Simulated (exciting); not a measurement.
The F K edge of atom 2 in LiAsF6, space group R-3, with 1 As at 1.74 Å and 1 Li at 2.00 Å (bent, 144°, site symmetry 1), was computed at 2 levels: exchange and screened direct term (singlet BSE) and independent particles. Common settings: exciting, all-electron LAPW+lo, LDA, 3×3×3 shifted k points, 31 conduction bands, |G+q| up to 3 bohr⁻¹, full RPA screening with nempty = 60, Lorentzian half width 0.45 eV.

Energy from the Kohn–Sham onset, core level to the lowest empty state found on the meshes used; all runs on one relative scale:

```
E (eV)  run 1  run 2
  -7.5   0.02   0.00
  -7.0   0.02   0.00
  -6.5   0.03   0.00
  -6.0   0.05   0.00
  -5.5   0.09   0.01
  -5.0   0.21   0.01
  -4.5   0.60   0.01
  -4.0   0.63   0.01
  -3.5   0.23   0.01
  -3.0   0.11   0.01
  -2.5   0.07   0.01
  -2.0   0.05   0.02
  -1.5   0.05   0.02
  -1.0   0.07   0.04
  -0.5   0.07   0.07
   0.0   0.06   0.15
   0.5   0.08   0.35
   1.0   0.14   0.33
   1.5   0.33   0.13
   2.0   0.71   0.06
   2.5   0.51   0.04
   3.0   0.39   0.04
   3.5   0.28   0.04
   4.0   0.31   0.05
   4.5   0.31   0.08
   5.0   0.30   0.15
   5.5   0.33   0.29
   6.0   0.40   0.42
   6.5   0.45   0.44
   7.0   0.39   0.30
   7.5   0.34   0.24
   8.0   0.33   0.24
   8.5   0.31   0.31
   9.0   0.27   0.34
   9.5   0.21   0.37
  10.0   0.15   0.45
  10.5   0.12   0.49
  11.0   0.11   0.45
  11.5   0.09   0.44
  12.0   0.07   0.45
  12.5   0.07   0.41
  13.0   0.07   0.35
  13.5   0.07   0.26
  14.0   0.08   0.21
  14.5   0.09   0.17
  15.0   0.10   0.14
  15.5   0.11   0.13
  16.0   0.09   0.13
  16.5   0.08   0.14
  17.0   0.06   0.17
  17.5   0.06   0.18
  18.0   0.06   0.16
  18.5   0.06   0.13
  19.0   0.06   0.10
  19.5   0.06   0.09
  20.0   0.06   0.10
  20.5   0.07   0.11
  21.0   0.07   0.12
  21.5   0.07   0.10
  22.0   0.06   0.11
```

Q: Which run is which, and why?

Run 1: exchange and screened direct term (singlet BSE); highest local maximum in the window at -4.3 eV. Run 2: independent particles; highest local maximum in the window at 10.6 eV. The attractive direct term pulls weight down: the curves pass 0.12 at -5.3 and -0.1 eV in the order of the runs. Fine structure above the first lines is partly noise of the 27-point mesh.

Measured cost of this study's runs, whether or not they are used above (exciting, LDA, LAPW, LiAsF6, 8 atoms, k-mesh 3×3×3), on shared hosts:

| run | empty bands | hardware | runs | wall time |
| --- | --- | --- | --- | --- |
| SCF | – | 4 MPI ranks of Intel Xeon at 2.50GHz (Skylake/Cascade Lake) | 2 | 2.9 to 3.3 min each |
| core-level BSE | 31 | 4 MPI ranks of Intel Xeon at 2.50GHz (Skylake/Cascade Lake) | 1 | 25 min |
| independent-particle core spectrum, from stored matrix elements | 31 | 4 threads of Intel Xeon at 2.50GHz (Skylake/Cascade Lake) | 1 | 3 s |

Each time is that of one step. Some steps read the files of earlier runs, which need not all be listed here.

[Banner, clock and machine lines of the logs are left out without a mark of their own.]

[Logs are printed without paths, hosts, clocks, repeated set-up lines and the standing remarks that a program may print on its own settings, such as how far it seeks lower states.]

[Hosts, paths, dates, database ids (printed as entryN), source tags and the programs' standing remarks are cut or masked in the printed files.]
